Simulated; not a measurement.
# The substitutional impurity Cu_Zn in ZnS (F-43m) at charge +1, part 2 of 2

Wanted: the geometry of Cu_Zn at charge +1 in ZnS (F-43m), and the states that it brings. We take a cell of 54 host atoms with 1 Zn taken out and 1 Cu put in.

Plane-wave PAW DFT, r2SCAN; relaxation and single points of a defect supercell at fixed charge in a uniform background.

So far: The structure; Relaxing the atoms, r2SCAN.

### Step 3. Levels and charges at this geometry

Level of this step: plane-wave PAW DFT, r2SCAN; single point of a charged defect supercell on the structure relaxed with r2SCAN; PAW set soft_1.

Defect states can disperse in a cell of this size, so the energy is taken again at a 2×2×2 shifted mesh, on the relaxed structure. This run also reports how far each state near the gap is spread, and the spin density at the nuclei.

The sampling is now a 2×2×2 shifted mesh.

qp1_M2.point/input.yaml reads:

```yaml
crystal:
  checkpoint: "../qp1_M2.relax.run"
  host: checkpoint
total_charge: 1
basis:
  ecutwfc: 500
  xc_grid: 2
hamiltonian:
  xc: r2scan
  pseudopotentials: { kind: paw, paw: { folder: soft_1 } }
kpoints:
  mp_grid: { grid: [2, 2, 2], shift: [0.5, 0.5, 0.5] }
magnetization:
  spin_polarized: true
  initial_magnetization: 2
  spin_locking: { lock_magnetization: hard }
scf:
  occupations: { method: fermi_dirac, width: 0.01 }
  max_iter: 80
output:
  forces: true
  eigenvalues: true
  charged_corrections:
    epsilon: 6.09
    static_epsilon: 9.21
    defect_position: [0.666667, 0.333333, 0.666667]
  eigenstates: { localisation: true }
  populations: true
  efg: {}
checkpoint:
  read: "../qp1_M2.relax.run"
  write: "../qp1_M2.point.run"
  compress: false
  write_wavefunctions: false
  write_every: 100000
```

Launch:

```
$ dft run input.yaml --threads 4 --pin off --max-ram 15073MiB --backend cpu --events-out ev --progress --plain --runs-dir out
```

Numbers of over 12 decimals in the logs are rounded to 6 here.

Log:

```text
[...]
crystal.checkpoint: the structure is that of <dir>, a `relax` run, at its step 6: its result, under r2scan at a charge of 1 e; 54 atoms read, 1 with a starting moment; crystal.structure_sha256 for this input is
[...]
Crystal: 54 atoms, lattice volume = 1057.178 Å³
Basis set: ecut = 500 eV, 26813 PW (Γ), exchange–correlation on 180×180×180 points (8 copies of the dense FFT grid, shifted against one another)
Bands: 301, of which v1, the nominal top of the filled ones, is band 246 counted from 1 (245 counted from 0)
Symmetry: 1 space group operations
[...]
k-points: 4 of 8 (time reversal used)
[...]
Stability of the state it starts from, as read at its close in the collinear treatment: not read, because the mixer in use, unlike msr1, does not test its closes by its own steps (another_mixer); its run was given moments
Starting moments: Σ|m| = 2 μB on 1 of 54 sites; this step starts from the density that it was given
[...]
SCF iter  13: F=-117612.403518 eV  HF=-117612.403518 eV  |F-HF|=1.64e-8  |Δ(HF+E_count)|=   5.44e-8  Δρ=1.26e-6 (↑1.05e-6 ↓1.26e-6)  dr2=4.53e-8  dr2_τ=3.96e-10  dr2_m=8.19e-10  M=2.000 μB ∫|m|=2.146 μB  ethr=2.03e-11  ⟨swp⟩=14.4  Hψ=14325  notcnv=0
SCF 1 converged in 13 iterations: F = -117612.403518 eV  dr2 = 4.53e-8
[...]
this state was not tested for a lower state beside it, because the mixer in use, unlike msr1, does not test its closes by its own steps (another_mixer; see scf.mixing.algorithm and scf.lower_state_search)
SCF converged after 13 iterations
Magnetization: 2.0000 μB (247.0000 up, 245.0000 down)
Absolute magnetization: 2.1532 μB (∫|ρ↑−ρ↓|, with the PAW one-centre terms)
[...]
Per-site moments (μB) at R_I (Å): [(0.00181839, 0.960856), (0.039559, 0.962563), (0.00183845, 0.958159), [... 51 left out ...]
Free energy (F): -117612.403518 eV
[...]
Internal energy: -117612.403386 eV  (E = F + TS)
E sigma→0 (E₀):  -117612.403452 eV
Entropy (-TS):   -0.000132 eV (-0.002 meV/atom)
Fermi energy:    5.545862 (↑ 7.164506, ↓ 5.462607) eV
[...]
--- Forces (eV/Å), atoms counted from 1 ---
  atom   1  Zn     0.00353827     0.02843823     0.00241066
  atom   2  S     -0.01085467    -0.00287843    -0.01392416
  [... 2 atoms left out ...]
  atom   5  Zn     0.04489936     0.05137882     0.07186298
  [... 3 atoms left out ...]
  atom   9  Zn     0.04475293     0.07153897     0.05565261
  [... 1 atom left out ...]
  atom  11  Zn     0.08462910     0.03337772     0.03084292
  [... 10 atoms left out ...]
  atom  22  S      0.00739558     0.00688321     0.00848822
  [... 1 atom left out ...]
  atom  24  S     -0.10510222    -0.10238304    -0.17693044
  [... 3 atoms left out ...]
  atom  28  S     -0.10118721    -0.18045921    -0.10161959
  [... 6 atoms left out ...]
  atom  35  Zn     0.05518266     0.04636664     0.07144614
  [... 4 atoms left out ...]
  atom  40  S     -0.17841071    -0.09981099    -0.10233274
  [... 6 atoms left out ...]
  atom  47  Cu     0.11440308     0.11693207     0.11064399
  [... 3 atoms left out ...]
  atom  51  Zn     0.07064293     0.04401186     0.05232158
  [... 3 atoms left out ...]
  max |Σ_I F_I| component: 1.87e-4 eV/Å
--- PAW observables at the nuclei: V_zz in 10²¹ V/m², potentials from the cell's mean, atoms counted from 1 ---
  [... 8 lines on atoms farther from the defect left out ...]
  atom   5  Zn V_zz =    -1.047811   η = 0.7792   by run symmetry: allowed
            electrostatic potential = -3942.310994 V   contact ρ = 169878.321199 e/Å³   contact ρ_s (e/Å³): all electrons -0.276638, valence -0.271385
  [... 6 lines on atoms farther from the defect left out ...]
  atom   9  Zn V_zz =    -1.050034   η = 0.7561   by run symmetry: allowed
[...]
atom  11  Zn V_zz =    -0.515634   η = 0.5701   by run symmetry: allowed
[...]
atom  22  S  V_zz =    +2.413577   η = 0.0022   by run symmetry: allowed
[...]
atom  24  S  V_zz =    +1.421061   η = 0.4307   by run symmetry: allowed
[...]
atom  28  S  V_zz =    +1.409229   η = 0.4417   by run symmetry: allowed
[...]
atom  35  Zn V_zz =    -1.049692   η = 0.7620   by run symmetry: allowed
[...]
atom  40  S  V_zz =    +1.419998   η = 0.4355   by run symmetry: allowed
[...]
atom  47  Cu V_zz =    +1.842355   η = 0.0164   by run symmetry: allowed
[...]
atom  51  Zn V_zz =    -1.040147   η = 0.7797   by run symmetry: allowed
[...]
--- Charged-cell corrections in eV (Makov–Payne, q = +1.000 e, ε = 6.090 of the electrons, 9.210 with the ions) ---
[...]
E_corr1          = +0.335193  (monopole, q²α_M/2εL)
  F Makov-Payne    = n/a  (the rows are of the electrons' constant alone; dft place-levels tells what screens the charge)
[...]
--- Band table (eV; the first three rows and the last of 8) ---
[...]
[... further k-points left out ...]
--- Löwdin populations: 54 sites ---
  site symbol       q [e]    m [muB]
     0     Zn     10.6704     0.0003
     1      S      7.0963     0.0592
  [... 2 atoms left out ...]
     4     Zn     10.6719     0.0008
  [... 3 atoms left out ...]
     8     Zn     10.6719     0.0008
  [... 1 atom left out ...]
    10     Zn     10.6695     0.0016
  [... 10 atoms left out ...]
    21      S      6.9620     0.2216
  [... 1 atom left out ...]
    23      S      6.9751     0.2120
  [... 3 atoms left out ...]
    27      S      6.9750     0.2119
  [... 6 atoms left out ...]
    34     Zn     10.6719     0.0008
  [... 4 atoms left out ...]
    39      S      6.9750     0.2121
  [... 6 atoms left out ...]
    46     Cu     18.1492     0.3878
  [... 3 atoms left out ...]
    50     Zn     10.6720     0.0008
  [... 3 atoms left out ...]
  spilling = 0.010213 (of n_electrons = 492.000000)
```

It took 8.1 min on 4 threads of Arm Neoverse V1, shared host; peak memory 8.3 GiB; 30 min of CPU time.

The column dr2 measures how far the density is from self-consistency, as an energy; F and HF (Harris–Foulkes) agree once it is small.

Under r2SCAN at a 2×2×2 shifted mesh the largest force component on this structure is 0.18 eV/Å, so it isn't at rest in these settings.

States next to the filling edge at the first k-point, on the run's own zero (eigenstates.tsv). The participation number counts the atoms that a state is spread over, of 54; bands count from 0.

| spin | band | energy (eV) | occupation | participation | largest share on | share |
| --- | --- | --- | --- | --- | --- | --- |
| down | 239 | 4.982 | 1.00 | 33.1 | S14 | 0.06 |
| down | 240 | 5.060 | 1.00 | 35.5 | S22 | 0.05 |
| down | 241 | 5.060 | 1.00 | 35.5 | S22 | 0.05 |
| down | 242 | 5.314 | 1.00 | 26.3 | Cu47 | 0.11 |
| down | 243 | 5.315 | 1.00 | 26.3 | Cu47 | 0.11 |
| down | 244 | 5.407 | 1.00 | 6.4 | Cu47 | 0.34 |
| down | 245 | 5.753 | 0.00 | 14.4 | Cu47 | 0.19 |
| down | 246 | 5.753 | 0.00 | 14.4 | Cu47 | 0.19 |
| down | 247 | 8.786 | 0.00 | 53.1 | Zn7 | 0.02 |
| down | 248 | 9.522 | 0.00 | 52.1 | Zn11 | 0.02 |
| down | 249 | 9.671 | 0.00 | 50.9 | Zn13 | 0.03 |
| up | 241 | 4.965 | 1.00 | 33.9 | Cu47 | 0.07 |
| up | 242 | 5.074 | 1.00 | 33.2 | Cu47 | 0.09 |
| up | 243 | 5.161 | 1.00 | 32.5 | Cu47 | 0.08 |
| up | 244 | 5.162 | 1.00 | 32.5 | Cu47 | 0.08 |
| up | 245 | 5.562 | 1.00 | 38.0 | Cu47 | 0.05 |
| up | 246 | 5.562 | 1.00 | 38.0 | Cu47 | 0.05 |
| up | 247 | 8.760 | 0.00 | 53.1 | Zn7 | 0.02 |
| up | 248 | 9.504 | 0.00 | 52.2 | Zn11 | 0.03 |
| up | 249 | 9.650 | 0.00 | 51.1 | Zn13 | 0.03 |
| up | 250 | 9.870 | 0.00 | 51.3 | Zn5 | 0.03 |
| up | 251 | 9.870 | 0.00 | 51.2 | Zn35 | 0.03 |

Under r2SCAN at the first k-point of a 2×2×2 shifted mesh, the highest filled state is spin up, spread over 38 of 54 atoms, and the lowest empty one, 0.19 eV above it, is spin down, spread over 14 of 54 atoms.

Löwdin populations of the atoms near the centre, and their excess over far atoms of the same element, which can also hold differences between inequivalent host sites (the log counts sites from 0):

| atom | distance from the centre (Å) | electrons | excess |
| --- | --- | --- | --- |
| Cu47 | 0.04 | 18.149 | - |
| S28 | 2.28 | 6.975 | -0.131 |
| S40 | 2.29 | 6.975 | -0.131 |
| S24 | 2.29 | 6.975 | -0.131 |
| S22 | 2.31 | 6.962 | -0.144 |
| Zn51 | 3.79 | 10.672 | 0.001 |
| Zn9 | 3.80 | 10.672 | 0.001 |
| Zn35 | 3.80 | 10.672 | 0.001 |

The largest moments in the atoms' spheres: Cu47 0.46, S24 0.12, S40 0.12, S28 0.12, S22 0.12, S2 0.04 μB.

Isotropic hyperfine couplings from the contact spin densities (Fermi contact term with core polarisation, no dipolar part), the largest:

| atom | isotope | distance from the centre (Å) | contact spin density (e/Å³) | A (MHz) |
| --- | --- | --- | --- | --- |
| Cu47 | 63Cu | 0.04 | -0.931 | -81.8 |
| S22 | 33S | 2.31 | 0.476 | 12.1 |
| S40 | 33S | 2.29 | 0.444 | 11.3 |
| S24 | 33S | 2.29 | 0.444 | 11.3 |
| S28 | 33S | 2.28 | 0.443 | 11.3 |
| Zn25 | 67Zn | 3.80 | -0.277 | -5.7 |
| Zn9 | 67Zn | 3.80 | -0.277 | -5.7 |
| Zn51 | 67Zn | 3.79 | -0.277 | -5.7 |
| Zn5 | 67Zn | 3.80 | -0.277 | -5.7 |
| Zn37 | 67Zn | 3.80 | -0.277 | -5.7 |

From the caveats of place-levels on the r2SCAN run of this state at a 2×2×2 shifted mesh, each cut to its opening words:

- charge +1 (2 μB): it parts from the run at its places by a charge that spreads by about 1.9 Å along one vector (1.6 Å or more is wide), by its potential at epsilon 6.09, taken [...]
- charge +1 (2 μB): its alignment with the host at atomic sites is doubtful: the mean over the far sites moves by -0.0976 eV from their farther parts to their nearer, more than [...]
- charge +1 (2 μB): its moments are held at its close (magnetization.spin_locking), by a field of 0.016 eV a Bohr magneton, and its energy and levels are of the state that this [...]
- charge +1 (2 μB): flagged: stability check not made

### Step 4. Summary of results

| Property | Result |
| --- | --- |
| charge | +1 |
| total moment | 2.00 μB, locked in the input |
| energy gained in the first finished relaxation of this state as set up | 0.58 eV, from the randomly displaced start |
| largest displacement from the ideal sites | 0.05 Å |
| neighbours of Cu47 | S 2.27, S 2.30, S 2.30, S 2.30, Zn 3.79, Zn 3.79, Zn 3.79, Zn 3.80, Zn 3.80, Zn 3.80, Zn 3.80, Zn 3.80, Zn 3.80, Zn 3.83 Å |
| move of Cu47 off its site | 0.03 Å |
| highest filled state at the first k-point | spin up, spread over 38 of 54 atoms |
| lowest empty state at the first k-point | 0.19 eV above it, spin down, spread over 14 of 54 atoms |
| largest moment in an atom's sphere | 0.46 μB on Cu47 |

**Reading.** At charge +1 the cell relaxes by 0.58 eV from its start (a figure that depends in part on that start) in its first finished relaxation; after the last one (r2SCAN) atoms stand up to 0.05 Å from the ideal sites; at the first k-point the highest filled state is spread over 38 of 54 atoms and the lowest empty one lies 0.19 eV above it. place-levels (r2SCAN) holds charge +1 at 0 μB (lowest) and 2 μB (0.01 eV over the lowest), and puts (+1/0) at 0.00 eV (with band filling) above the valence top, with a gap of 2.70 eV. The energy fell by 0.577 eV from the randomly displaced start; against the sites as typed, S40 ends farthest off, by 0.05 Å, once the mean shift is taken out. What this leaves open: r2SCAN makes the gap too small and tends to spread out bound carriers; force components of up to 0.18 eV/Å remain in a run at the final settings.

[Logs are printed without paths, hosts, clocks, repeated set-up lines and the standing remarks that a program may print on its own settings, such as how far it seeks lower states.]

[Hosts, paths, dates, database ids (printed as entryN), source tags and the programs' standing remarks are cut or masked in the printed files.]

[A defect's name tells the site on which it was built; relaxed atoms can leave that site.]

[For some hosts the program warned that the k-mesh of the response run may be too coarse for force constants and the static dielectric constant; such warnings are not shown here.]
